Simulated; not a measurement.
# Magnetic state of EuSe from several starts

Does EuSe prefer parallel or opposed moments?

Program: an electronic-structure code. Level of theory: PBEsol with U = 6 eV on Eu f; plane-wave spin-polarised DFT, collinear, default PAW files, self-consistent single point. Results are calculated unless marked as measured.

## Step 1: Set-up

The structure is cubic, space group Fm-3m (No. 225). The conventional cell has a = 6.191 Å, b = 6.191 Å, c = 6.191 Å, α = 90.00°, β = 90.00°, γ = 90.00°. Eu has 6 Se at 3.10 Å nearest. Nearest to Se lie 6 Eu at 3.10 Å. Farther neighbours and most contacts between anions are not listed.

## Step 2: Run 1 (ferro +)

The first start has every moment pointing the same way.

Input file input.yaml:

```yaml
crystal:
  lattice:
    - [0.0, 3.0955, 3.0955]
    - [3.0955, 0.0, 3.0955]
    - [3.0955, 3.0955, 0.0]
  atoms:
    - { symbol: Eu, position: [0.0, 0.0, 0.0], spin: 7.0 }
    - { symbol: Se, position: [0.5, 0.5, 0.5] }
magnetization:
  spin_polarized: true
kpoints:
  mp_grid: { grid: [8, 8, 8] }
hamiltonian:
  xc: pbesol
  hubbard:
    sites: [{ species: Eu, l: f, u_eff: 6.0 }]
    projectors: ortho-atomic
scf:
  occupations: { method: fermi_dirac, width: 0.05 }
checkpoint:
  write: ground.run
  compress: false
  write_wavefunctions: false
  write_every: 100000
```

Started as:

```console
$ dft run input.yaml --threads 4 --pin off --max-ram 8192MiB --backend cpu --events-out ev --progress --plain --runs-dir out
```

Numbers of over 12 decimals in the logs are rounded to 6 here.

Log:

```text
Engine: dft, x86_64-unknown-linux-gnu
Pseudopotentials: kind: paw
Pseudopotential: Eu, paw, valence charge 17, recommended cutoff 420 eV (normal), Eu.paw
Pseudopotential: Se, paw, valence charge 16, recommended cutoff 420 eV (normal), Se.paw
Functional definition: PBEsol
  exchange = pbesol_x
  correlation = pbesol_c
Crystal: 2 atoms, lattice volume = 59.323 Å³
Basis set: ecut = 420 eV, 1211 PW (Γ)
Bands: 27, of which v1, the nominal top of the filled ones, is band 17 counted from 1 (16 counted from 0)
Symmetry: 48 space group operations
Space group: Fm-3m (ITA 225), of the structure as read, at distance tolerance 3.9e-5 Å
Magnetic group: BNS 225.116 (UNI 1618), of the structure as read, at distance tolerance 3.9e-5 Å
k-points: 29 of 512
Non-local potential: Eu, projectors of the file, l = 0: 3, l = 1: 2, l = 2: 2, l = 3: 3
Non-local potential: Se, projectors of the file, l = 0: 2, l = 1: 2, l = 2: 3, l = 3: 1
PAW form: soft (Blöchl's): semilocal exchange-correlation on the pseudo side does not see the compensation charge
PAW frozen core: Eu, regenerated for the run's functional, and the local potential with it (the file was generated under x = pbe(κ = 0.804, μ = 0.219515), c = pbe(β = 0.066725))
PAW frozen core: Se, regenerated for the run's functional, and the local potential with it (the file was generated under x = pbe(κ = 0.804, μ = 0.219515), c = pbe(β = 0.066725))
PAW one-centre angular grid: Eu, 590 points (default); XC on 64 Gauss nodes
PAW one-centre angular grid: Se, 590 points (default); XC on 64 Gauss nodes
Initial density: superposition of atomic densities (chi_scale 0.1, normalization cell)
Initial wavefunctions: pseudopotential atomic-orbital guess
Functional: x = pbesol(κ = 0.804, μ = 0.123457), c = pbesol(β = 0.046)
SCF iter   1: F=—  HF=-14090.922935 eV  |F-HF|=—  |Δ(HF+E_count)|=         —  Δρ=5.61e-2 (↑5.61e-2 ↓3.06e-2)  dr2=2.01e0  dr2_m=5.64e-1  M=6.995 μB ∫|m|=7.085 μB  β_m=0.30  ethr=3.10e-3  ⟨swp⟩=6.1  Hψ=6643  notcnv=0  defer=4
preconditioner: auto → Kerker (q_TF=auto, 2.474 Å⁻¹)  [metal: Δε(μ)=0.044 eV  Ē_g=14.363 eV  σ=0.050 eV  W_gap=0.22  n_scr=14 (ndim 8)  ℏωp=22.1 eV  f_vac=0.000  D(μ)=0.25/eV (n_scr^D=0)]
spin=Collinear: Kerker preconditioning applied to the charge; magnetization (m = ρ↑ − ρ↓) channel mixes plain (no charge-response kernel on spin).
SCF iter   2: F=—  HF=-14091.180930 eV  |F-HF|=—  |Δ(HF+E_count)|=   2.58e-1  Δρ=3.53e-2 (↑3.53e-2 ↓2.12e-2)  dr2=9.10e-1  dr2_m=2.39e-1  M=7.000 μB ∫|m|=7.105 μB  β_m=0.49  ethr=3.10e-3  ⟨swp⟩=3.0  Hψ=3145  notcnv=0  defer=1
preconditioner: auto → none  [insulator: Δε(μ)=0.187 eV  Ē_g=14.231 eV  σ=0.050 eV  W_gap=0.52  n_scr=14 (ndim 8)  ℏωp=22.1 eV  f_vac=0.000  D(μ)=0.07/eV (n_scr^D=0)  ε∞_Penn≈3.4]
SCF iter   3: F=—  HF=-14092.242690 eV  |F-HF|=—  |Δ(HF+E_count)|=    1.06e0  Δρ=1.12e-2 (↑1.12e-2 ↓5.32e-3)  dr2=8.35e-2  dr2_m=2.11e-2  M=7.000 μB ∫|m|=7.132 μB  β_m=0.66  ethr=2.76e-3  ⟨swp⟩=2.9  Hψ=3493  notcnv=0
SCF iter   4: F=—  HF=-14092.442433 eV  |F-HF|=—  |Δ(HF+E_count)|=   2.00e-1  Δρ=2.47e-3 (↑2.47e-3 ↓1.86e-3)  dr2=1.73e-2  dr2_m=1.51e-4  M=7.000 μB ∫|m|=7.133 μB  β_m=0.56  ethr=2.53e-4  ⟨swp⟩=3.6  Hψ=3682  notcnv=0
SCF iter   5: F=—  HF=-14092.435871 eV  |F-HF|=—  |Δ(HF+E_count)|=   6.56e-3  Δρ=6.57e-4 (↑6.37e-4 ↓6.57e-4)  dr2=4.73e-4  dr2_m=1.02e-5  M=7.000 μB ∫|m|=7.136 μB  β_m=0.65  ethr=5.23e-5  ⟨swp⟩=3.3  Hψ=3318  notcnv=0
SCF iter   6: F=—  HF=-14092.435757 eV  |F-HF|=—  |Δ(HF+E_count)|=   1.14e-4  Δρ=2.66e-4 (↑2.66e-4 ↓1.36e-4)  dr2=4.62e-5  dr2_m=1.05e-5  M=7.000 μB ∫|m|=7.136 μB  β_m=0.67  ethr=1.43e-6  ⟨swp⟩=2.2  Hψ=3113  notcnv=0
Initial density: handed on by an earlier stage of this run
iter 1 solved again at ethr=1.92e-7 eV; its pass at ethr=3.03e-6 eV (dr2=6.34e-5 eV) is discarded
SCF iter   1: F=—  HF=-14092.435765 eV  |F-HF|=—  |Δ(HF+E_count)|=         —  Δρ=2.22e-4 (↑2.22e-4 ↓1.36e-4)  dr2=3.93e-5  dr2_m=6.98e-6  M=7.000 μB ∫|m|=7.136 μB  ethr=1.92e-7  ⟨swp⟩=1.9  Hψ=11641  notcnv=0
iteration 1: the SCF starts in the orbital order of the open f shells that the search before it chose, by its bands or by converging an SCF in each of two, with that order's moments; no other order was found more than 0.2 meV higher (one found slightly lower counts as degenerate)
preconditioner: auto → none  [insulator: Δε(μ)=0.649 eV  Ē_g=13.959 eV  σ=0.050 eV  W_gap=1.00  n_scr=14 (ndim 8)  ℏωp=22.1 eV  f_vac=0.016  D(μ)=0.00/eV (n_scr^D=0)  ε∞_Penn≈3.5]
SCF iter   2: F=—  HF=-14092.435809 eV  |F-HF|=—  |Δ(HF+E_count)|=   4.46e-5  Δρ=1.52e-4 (↑1.52e-4 ↓7.79e-5)  dr2=3.37e-5  dr2_m=1.38e-6  M=7.000 μB ∫|m|=7.137 μB  β_m=0.30  ethr=1.19e-7  ⟨swp⟩=2.0  Hψ=2523  notcnv=0
SCF iter   3: F=—  HF=-14092.435788 eV  |F-HF|=—  |Δ(HF+E_count)|=   2.12e-5  Δρ=3.25e-5 (↑3.25e-5 ↓1.99e-5)  dr2=1.89e-6  dr2_m=4.00e-8  M=7.000 μB ∫|m|=7.137 μB  β_m=0.35  ethr=1.02e-7  ⟨swp⟩=2.0  Hψ=2523  notcnv=0
SCF iter   4: F=-14092.435786 eV  HF=-14092.435786 eV  |F-HF|=1.05e-8  |Δ(HF+E_count)|=   1.66e-6  Δρ=7.72e-6 (↑5.08e-6 ↓7.72e-6)  dr2=5.26e-8  dr2_m=1.29e-8  M=7.000 μB ∫|m|=7.137 μB  ethr=3.03e-10  ⟨swp⟩=3.1  Hψ=6116  notcnv=0
SCF 1 converged in 4 iterations: F = -14092.435786 eV  dr2 = 5.26e-8
  greatest PAW one-centre occupation: 1.000 electrons in one spin orbital (limit 2), on the Eu atom at site 0 (counted from 0), in its partial waves of l = 0
SCF converged after 10 iterations (6 of them in the search for the orbital order of the open f shells)
Magnetization: 7.0000 μB (20.0000 up, 13.0000 down)
Absolute magnetization: 7.1325 μB (∫|ρ↑−ρ↓|, with the PAW one-centre terms)
Spin contamination: 0.0089 ħ² per cell (⟨S²⟩ above its minimum at these occupations)
Per-site moments (μB) at R_I (Å): [(6.899226, 1.27689375), (-0.063970, 1.27689375)]
Free energy (F): -14092.435786 eV
Harris-Foulkes:  -14092.435786 eV  (|F-HF|=1.05e-8)
Internal energy: -14092.435778 eV  (E = F + TS)
E sigma→0 (E₀):  -14092.435782 eV
Entropy (-TS):   -0.000009 eV (-0.004 meV/atom)
Fermi energy:    9.522609 eV
--- Per-component energies (eV) ---
  E_band       = -389.130306
  E_kinetic    = 468.748949
  E_local      = -4424.714523  (includes V_loc(G=0)·N_el)
  E_nonlocal   = -108.059180
  E_hartree    = 2003.636588
  E_xc         = -278.709595
  E_vxc        = -299.804693  (∫ρ·V_xc dr)
  E_hubbard    = 0.145780  (on-site DFT+U / exact-exchange correction)
  E_vhub       = -20.620356  (the Hubbard potential's part of the band-sum identity)
  E_paw        = -8159.743871  (= ΣΔE_a)
  E_vpaw       = -11.948285  (= ΣTr[D̂ρ^β])
  E_aug_tail   = -0.000603  (compensation charges beyond the density's cutoff)
  E_ewald      = -3595.334603
  E_core_change = 1.595282  (= ΣΔE_core)
  E_smearing   = -0.000009  (= −TS)
  E_closure    = -0.000000  (closes the sum)
  Σ components = -14092.435786   (vs F -14092.435786, Δ=0.00e0)
--- Band table (eV; the first three rows and the last of 58) ---
  k-point 0 ↑: bands = [... 13 lower, 7.9737, 8.1275, 8.1275, 8.1275, 9.2081, 9.2081, 9.2081, 10.9396, ... 6 higher]
  k-point 1 ↑: bands = [... 13 lower, 7.9832, 8.1087, 8.1087, 8.1282, 8.7003, 8.9105, 8.9105, 11.4488, ... 6 higher]
  k-point 2 ↑: bands = [... 13 lower, 8.0038, 8.0677, 8.0677, 8.1298, 8.2921, 8.4472, 8.4472, 11.7874, ... 6 higher]
  k-point 28 ↓: bands = [... 13 lower, 12.8351, 12.8351, 14.3989, 15.0879, 16.1119, 18.1468, 18.1468, 18.3084, ... 6 higher]
Occupation matrices written to <dir>
```

Wall time 3.5 s (4 threads of Intel Xeon Platinum 8488C (Sapphire Rapids), shared host); peak memory 0.48 GiB.

The column dr2 measures how far the density is from self-consistency, as an energy; F and HF (Harris–Foulkes) agree once it is small.

Site moment by atom:

| atom | site moment (μB) |
| --- | --- |
| Eu1 | 6.90 |
| Se2 | -0.06 |

The run ends ferromagnetic, with moments up to 6.90 μB.

## Step 3: Order 2, typed as antiferro q=(0,1/2,1/2) +−

Wavevectors q are in fractions of the reciprocal vectors of the first cell as typed.

Opposed moments come next; the k mesh has the same density, so that energies compare.

The cell is doubled to 4 atoms to hold this order.

input.yaml, the sections that differ from step 2:

```yaml
crystal:
  lattice:
    - [0.0, 3.0955, 3.0955]
    - [6.191, 0.0, 6.191]
    - [6.191, 3.0955, 3.0955]
  atoms:
    - { symbol: Eu, position: [0.0, 0.0, 0.0], spin: 7.0 }
    - { symbol: Eu, position: [0.0, 0.5, 0.0], spin: -7.0 }
    - { symbol: Se, position: [0.5, 0.0, 0.5] }
    - { symbol: Se, position: [0.5, 0.5, 0.5] }
kpoints:
  mp_grid: { grid: [8, 4, 8] }
# magnetization, hamiltonian, scf, checkpoint: as in step 2
```

Log:

```text
[...]
Crystal: 4 atoms, lattice volume = 118.646 Å³
Basis set: ecut = 420 eV, 2373 PW (Γ)
Bands: 49, of which v1, the nominal top of the filled ones, is band 33 counted from 1 (32 counted from 0)
Symmetry: 16 space group operations
[...]
k-points: 39 of 256
[...]
Starting magnetic order: antiferromagnet; a translation exchanges its spin sublattices: spin-degenerate at every k-point
[...]
SCF iter   1: F=—  HF=-28181.564530 eV  |F-HF|=—  |Δ(HF+E_count)|=         —  Δρ=4.55e-2 (↑4.55e-2 ↓4.55e-2)  dr2=4.08e0  dr2_m=1.14e0  M=-0.000 μB ∫|m|=13.880 μB  β_m=0.30  ethr=3.10e-3  ⟨swp⟩=6.0  Hψ=14247  notcnv=0  defer=61
[...]
spin=Collinear: Resta preconditioning applied to the charge; magnetization (m = ρ↑ − ρ↓) channel mixes plain (no charge-response kernel on spin).
SCF iter   2: F=—  HF=-28182.458371 eV  |F-HF|=—  |Δ(HF+E_count)|=   8.94e-1  Δρ=2.52e-2 (↑2.52e-2 ↓2.51e-2)  dr2=1.12e0  dr2_m=4.15e-1  M=0.001 μB ∫|m|=13.869 μB  β_m=0.42  ethr=3.10e-3  ⟨swp⟩=4.6  Hψ=8293  notcnv=0  defer=2
[...]
SCF iter   5: F=-28184.861503 eV  HF=-28184.861503 eV  |F-HF|=3.27e-9  |Δ(HF+E_count)|=   2.01e-7  Δρ=2.93e-6 (↑2.93e-6 ↓1.77e-6)  dr2=1.11e-8  dr2_m=2.70e-9  M=0.000 μB ∫|m|=14.127 μB  ethr=1.52e-10  ⟨swp⟩=6.4  Hψ=15255  notcnv=0
SCF 1 converged in 5 iterations: F = -28184.861503 eV  dr2 = 1.11e-8
[...]
SCF converged after 14 iterations (9 of them in the search for the orbital order of the open f shells)
Magnetization: 0.0000 μB (33.0000 up, 33.0000 down)
Absolute magnetization: 14.1251 μB (∫|ρ↑−ρ↓|, with the PAW one-centre terms)
[...]
Per-site moments (μB) at R_I (Å): [(6.895415, 1.27689375), (-6.895414, 1.27689375), (0.022326, 1.27689375), (-0.022325, 1.27689375)]
Free energy (F): -28184.861503 eV
[...]
Internal energy: -28184.861502 eV  (E = F + TS)
E sigma→0 (E₀):  -28184.861502 eV
Entropy (-TS):   -0.000001 eV (-0.000 meV/atom)
Fermi energy:    9.511700 eV
[...]
--- Band table (eV; the first three rows and the last of 78) ---
  k-point 0 ↑: bands = [... 29 lower, 8.3494, 8.8941, 8.9702, 8.9702, 10.0443, 11.1215, 11.9044, 11.9044, ... 12 higher]
  k-point 1 ↑: bands = [... 29 lower, 8.2767, 8.5190, 8.6786, 8.7392, 10.5303, 11.6766, 12.1552, 12.2018, ... 12 higher]
  k-point 2 ↑: bands = [... 29 lower, 8.1693, 8.2174, 8.3219, 8.3810, 11.5152, 12.0182, 12.8018, 12.8824, ... 12 higher]
  k-point 38 ↓: bands = [... 29 lower, 8.1218, 8.1218, 8.1268, 8.2775, 12.3292, 12.3292, 12.9568, 12.9568, ... 12 higher]
Occupation matrices written to <dir>
```

The job ended after 13 s (4 threads; peak memory 0.84 GiB).

Site moment by atom:

| atom | site moment (μB) |
| --- | --- |
| Eu1 | 6.90 |
| Eu2 | -6.90 |
| Se3 | 0.02 |
| Se4 | -0.02 |

The run ends antiferromagnetic, with moments up to 6.90 μB, 2.52 meV an atom above the first run in free energy.

## Step 4: Start 3: antiferro q=(0,0,1/2) +−

The density is converged from the given moments; the state reached depends on that start.

This order needs a doubled cell of 4 atoms.

This run holds the same structure in another cell (b 8.755 → 4.378 Å, c 7.582 → 8.755 Å, α 30.0 → 60.0°, β 54.7 → 60.0°).

input.yaml, the sections that differ from step 3:

```yaml
crystal:
  lattice:
    - [0.0, 3.0955, 3.0955]
    - [3.0955, 0.0, 3.0955]
    - [6.191, 6.191, 0.0]
  atoms:
    - { symbol: Eu, position: [0.0, 0.0, 0.0], spin: 7.0 }
    - { symbol: Eu, position: [0.0, 0.0, 0.5], spin: -7.0 }
    - { symbol: Se, position: [0.5, 0.5, 0.25] }
    - { symbol: Se, position: [0.5, 0.5, 0.75] }
kpoints:
  mp_grid: { grid: [8, 8, 4] }
# magnetization, hamiltonian, scf, checkpoint: as in step 3
```

Log:

```text
[...]
Crystal: 4 atoms, lattice volume = 118.646 Å³
Basis set: ecut = 420 eV, 2381 PW (Γ)
Bands: 49, of which v1, the nominal top of the filled ones, is band 33 counted from 1 (32 counted from 0)
Symmetry: 12 space group operations
[...]
k-points: 35 of 256
[...]
k-point 1 ↑: bands = [... 29 lower, 8.1463, 8.5076, 8.6989, 8.6989, 11.6527, 12.1257, 12.1257, 12.2028, ... 12 higher]
  k-point 2 ↑: bands = [... 29 lower, 8.1463, 8.3285, 8.5006, 8.5006, 11.7774, 12.2033, 12.5153, 12.5153, ... 12 higher]
  k-point 34 ↓: bands = [... 29 lower, 8.1279, 8.1346, 8.1724, 8.1743, 12.5102, 12.8621, 12.8777, 13.0392, ... 12 higher]
Occupation matrices written to <dir>
[key lines of the parts left out:]
SCF converged after 12 iterations (8 of them in the search for the orbital order of the open f shells)
Magnetization: -0.0000 μB (33.0000 up, 33.0000 down)
Free energy (F): -28184.868971 eV
Fermi energy:    9.486017 eV
```

Wall time 11 s (4 threads); peak memory 0.76 GiB; 41 s of CPU time.

Site moment by atom:

| atom | site moment (μB) |
| --- | --- |
| Eu1 | 6.90 |
| Eu2 | -6.90 |
| Se3 | 0.00 |
| Se4 | 0.00 |

The run ends antiferromagnetic, with moments up to 6.90 μB, 0.650 meV an atom above the first run in free energy.

## Step 5: The states side by side

Lowest of the starts tried; no proof of the ground state. Ranking, by row:

| typed order | final state | order kept | energy over the lowest (meV an atom) | energy (meV a magnetic atom) | largest moment (μB) | net moment (μB a cell) | atoms |
| --- | --- | --- | --- | --- | --- | --- | --- |
| ferro + | ferromagnetic | yes | 0 | 0 | 6.899 | 7 | 2 |
| antiferro q=(0,0,1/2) +- | antiferromagnetic | yes | 0.65 | 1.301 | 6.904 | 0 | 4 |
| antiferro q=(0,1/2,1/2) +- | antiferromagnetic | yes | 2.517 | 5.035 | 6.895 | 0 | 4 |

## Step 6: Do the couplings give these energies?

Couplings from a run on the lowest state (constrained moments), the nearest shells, then any above a tenth of the largest J:

| pair | distance (Å) | mean J (meV) | range within the shell (meV) |
| --- | --- | --- | --- |
| Eu–Eu | 4.38 | 0.326 | 0 |
| Eu–Eu | 6.19 | -0.179 | 0 |
| Eu–Eu | 7.58 | 5.3e-4 | 0 |
| Eu–Eu | 8.76 | 0.00524 | 0 |
| Eu–Eu | 9.79 | -3.2e-4 | 0 |

With E = −Σ J e·e over ordered pairs, summed pair by pair out to 10.72 Å, the orders cost (meV a magnetic atom):

| typed order | self-consistent | from the couplings |
| --- | --- | --- |
| ferro + | 0.0 | 0.0 |
| antiferro q=(0,0,1/2) +- | 1.3 | 1.8 |
| antiferro q=(0,1/2,1/2) +- | 5.0 | 5.2 |

## Step 7: Summary of results

| Item | Value |
| --- | --- |
| lowest state found | ferromagnetic (typed ferro +) |
| largest site moment in that state | 6.90 μB |
| net moment a cell in that state | 7 μB |
| next state | antiferromagnetic, 1.30 meV a magnetic atom higher |

What this shows: Of the runs that finished, the ferromagnetic state from the start «ferro +» lies lowest, with moments up to 6.90 μB, 1.3 meV a magnetic atom below the next, an antiferromagnetic state. The two lowest states lie so close that the mesh, the functional or spin–orbit coupling could swap them. The moments on Eu change by no more than 1 % between the orders, so they keep their size. The couplings rank the orders as the self-consistent runs do; the largest miss is 0.468 meV, on an order at 1.30 meV.

**Limits.** Only 3 distinct end states were reached, which is no proof of the ground state: further patterns and wavevectors are not in the ranking. The cell is a database entry; whether it is the phase that this substance takes at low temperature was not checked, so the results belong to this structure alone. The 4f shell is half filled, so it carries no orbital moment to first order.

[Logs and program files are shortened in this print: banners, set-up blocks, solver, clock and traceback lines can be left out without a mark of their own.]

[Logs are printed without paths, hosts, clocks, repeated set-up lines and the standing remarks that a program may print on its own settings, such as how far it seeks lower states.]

[Hosts, paths, dates, database ids (printed as entryN), source tags and the programs' standing remarks are cut or masked in the printed files.]

[Where a cell is said to come from a database of computed structures, the database is the Materials Project.]
